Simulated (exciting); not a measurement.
# Core excitons at the Be K edge of BeF2, part 3 of 3

How far do the exchange and direct terms reshape the Be K edge of BeF2?

exciting sodium; X-ray absorption, core-level Bethe-Salpeter equation, exchange and statically screened direct term, Tamm-Dancoff, all-electron LAPW+lo LDA.

So far. Step 5 (Independent particles): Maxima (height): 8.1 eV (0.27), 11.8 eV (0.30), 14.1 eV (0.17) and 15.2 eV (0.19). Against the singlet run the r.m.s. difference is 107 %. The highest maximum lies at 11.8 eV (0.30), against -1.2 eV (1.00). Step 6 (Exchange alone): Maxima (height): 8.4 eV (0.24), 12.1 eV (0.31), 14.2 eV (0.18) and 15.5 eV (0.21). The spectrum differs from the independent-particle run by 15 % r.m.s. The highest maximum lies at 12.1 eV (0.31), against 11.8 eV (0.30).

## Step 8: Coarser mesh

Changed against the first singlet run: k mesh from 3×3×3 to 2×2×2.

input.xml reads:

```
<input>
  <title>BeF2</title>
  <structure speciespath="." autormt="false" epslat="1.0e-5">
    <crystal>
      <basevect>8.8590360706 0.0000000000 0.0000000000</basevect>
      <basevect>-4.4295180353 7.6721502901 0.0000000000</basevect>
      <basevect>0.0000000000 0.0000000000 9.7982299544</basevect>
    </crystal>
    <species speciesfile="F.xml" rmt="1.401">
      <atom coord="0.5810000000 0.8500000000 0.1203333333"/>
      <atom coord="0.1500000000 0.7310000000 0.4536666667"/>
      <atom coord="0.2690000000 0.4190000000 0.7870000000"/>
      <atom coord="0.8500000000 0.5810000000 0.8796666667"/>
      <atom coord="0.7310000000 0.1500000000 0.5463333333"/>
      <atom coord="0.4190000000 0.2690000000 0.2130000000"/>
    </species>
    <species speciesfile="Be.xml" rmt="1.401">
      <atom coord="0.5300000000 0.5300000000 0.0000000000"/>
      <atom coord="0.0000000000 0.4700000000 0.6666666667"/>
      <atom coord="0.4700000000 0.0000000000 0.3333333333"/>
    </species>
  </structure>
  <groundstate do="skip" xctype="LDA_PW" ngridk="4 4 3" rgkmax="6.5" gmaxvr="14" nempty="8" swidth="0.001" maxscl="100" epsengy="1e-5"/>
  <xs xstype="BSE" ngridk="2 2 2" ngridq="2 2 2" vkloff="0.097 0.273 0.493" rgkmax="6.5" nempty="38" gqmax="3" lmaxapwwf="5" lmaxemat="2" broad="0.01654" tevout="true">
    <energywindow intv="3.310 4.927" points="440"/>
    <screening screentype="full" nempty="64"/>
    <BSE xas="true" xasspecies="2" xasatom="1" xasedge="K" bsetype="singlet" nstlxas="1 34"/>
    <qpointset>
      <qpoint>0 0 0</qpoint>
    </qpointset>
    <plan>
      <doonly task="xsgeneigvec"/>
      <doonly task="writepmatxs"/>
      <doonly task="scrgeneigvec"/>
      <doonly task="scrwritepmat"/>
      <doonly task="screen"/>
      <doonly task="scrcoulint"/>
      <doonly task="exccoulint"/>
    </plan>
  </xs>
</input>
```

input.xml for the last start (plan only) reads:

```
  <plan>
    <doonly task="bse"/>
  </plan>
```

On the command line:

```
> OMP_NUM_THREADS=1 mpirun -n 4 exciting
> OMP_NUM_THREADS=4 exciting
```

Numbers of over 12 decimals in the logs are rounded to 6 here.

The program printed:

```text
| EXCITING SODIUM started for task xsgeneigvec ( 301)                          =
One-shot GS runs for BSE calculations
One-shot GS runs for k+qmt/2 grids
Info(xsgeneigvec): Generating eigenvectors for Q-point      1
Info(xsgeneigvec): Generation of eigenvectors finished
| EXCITING SODIUM started for task writepmatxs ( 320)                          =
Info(writepmatxs): Momentum matrix elements finished
| EXCITING SODIUM started for task scrgeneigvec ( 401)                         =
One-shot GS runs for BSE calculations
One-shot GS runs for k+qmt/2 grids
[...]
Info(setup_bse_block): Setting up RR part of hamiltonian
Info(setup_bse_block): Singlet spin state
Info(bse): Diagonalizing RR Hamiltonian (TDA)
Info(bse): Invoking Lapack routine ZHEEVR
       544 eigen solutions found in the interval:
         i1=       1 i2=     544
Info(bse): Writing excition energies and oscillator strengths to text file.
Info(makespectrum_dist): Making spectrum using formula for coupling with time reversed AR basis.
Info(makespectrum_dist): Using formalism for vanishing momentum transfer.
Info(writederived): Writing quantities derived from the macroscopic dielectric function.
Info(bselauncher): Spectrum finished for iqmt=  1
Info(bselauncher): All done for BSE type singlet
```

Elapsed: 5.4 min, on 4 MPI ranks of Intel Xeon at 2.50GHz (Skylake/Cascade Lake), shared host.

Wall time by task: xsgeneigvec 16 s, writepmatxs 12 s, scrgeneigvec 16 s, scrwritepmat 13 s, screen 46 s, scrcoulint 46 s, exccoulint 2.8 min, bse 2.4 s.

These settings are cheaper. Against the singlet run the r.m.s. difference is 11 %. The highest maximum lies at -1.2 eV (0.93), against -1.2 eV (1.00). The first bright state moves from -1.38 to -1.34 eV. The lowest bare transition of this run lies at 0.83 eV, against 0.39. A coarse mesh samples few band energies, and it inflates the long-range part of the attraction.

```
E (eV)  first run  this run
  -5.0       0.02      0.02
  -4.0       0.03      0.03
  -3.0       0.07      0.07
  -2.0       0.29      0.26
  -1.0       0.88      0.88
   0.0       0.39      0.42
   1.0       0.24      0.22
   2.0       0.14      0.16
   3.0       0.11      0.12
   4.0       0.11      0.11
   5.0       0.09      0.09
   6.0       0.08      0.08
   7.0       0.09      0.09
   8.0       0.11      0.11
   9.0       0.07      0.07
  10.0       0.04      0.04
  11.0       0.04      0.05
  12.0       0.06      0.06
  13.0       0.05      0.05
  14.0       0.04      0.04
  15.0       0.04      0.03
  16.0       0.03      0.03
  17.0       0.03      0.03
  18.0       0.03      0.04
```

## Step 9: The levels of theory side by side

```
  level  curve passes 0.15 (eV)  highest maximum (eV)  its height
     IP                     5.6                  11.8        0.30
    RPA                     6.4                  12.1        0.31
singlet                    -2.4                  -1.2        1.00
```

```
E (eV)    IP   RPA  singlet
  -5.0  0.00  0.00     0.02
  -4.0  0.00  0.00     0.03
  -3.0  0.00  0.00     0.07
  -2.0  0.00  0.00     0.29
  -1.0  0.00  0.00     0.88
   0.0  0.01  0.00     0.39
   1.0  0.01  0.01     0.24
   2.0  0.02  0.01     0.14
   3.0  0.03  0.02     0.11
   4.0  0.06  0.04     0.11
   5.0  0.11  0.08     0.09
   6.0  0.19  0.14     0.08
   7.0  0.23  0.17     0.09
   8.0  0.27  0.23     0.11
   9.0  0.21  0.20     0.07
  10.0  0.20  0.18     0.04
  11.0  0.25  0.23     0.04
  12.0  0.30  0.31     0.06
  13.0  0.15  0.18     0.05
  14.0  0.17  0.18     0.04
  15.0  0.18  0.20     0.04
  16.0  0.17  0.20     0.03
  17.0  0.14  0.17     0.03
  18.0  0.11  0.13     0.03
```

## Step 10: What came out

* absorber and edge: Be K, atom 7
* surroundings: 4 F at 1.53 Å (tetrahedral, site symmetry 2)
* first bright state: -1.38 eV from the Kohn–Sham onset, on this mesh
* highest maximum: -1.2 eV
* cost of the BSE run: 24 min on 4 MPI ranks of Intel Xeon at 2.50GHz (Skylake/Cascade Lake), shared host; the last task ran on as many threads

Is a core exciton bound? Yes on this mesh: the first bright state (over 5 % of the brightest) lies at -1.38 eV from the Kohn–Sham onset and at -1.76 eV from the lowest bare transition of its own mesh; weaker or dark states reach down to -2.22 eV. Exchange alone changes the independent-particle spectrum by 15 % r.m.s. With 27 k points the binding energies are rough, and fine structure above the first lines is partly noise of the mesh. The kernel cutoff is low for a compact core orbital, so the effect of exchange is a lower bound. The zero comes from the unshifted 4×4×3 ground-state mesh; it is exact only where the band minimum lies on that mesh. The Kohn–Sham onset, 102 eV, is no photon energy (tabulated edge of the element: 111.5 eV): the scale needs a rigid shift. No quasiparticle correction widens the gap or stretches the bands. Vibrations and energy-dependent lifetimes are left out. The structure is a published determination, not relaxed.

[Banner, clock and machine lines of the logs are left out without a mark of their own.]

[Logs are printed without paths, hosts, clocks, repeated set-up lines and the standing remarks that a program may print on its own settings, such as how far it seeks lower states.]

[Hosts, paths, dates, database ids (printed as entryN), source tags and the programs' standing remarks are cut or masked in the printed files.]
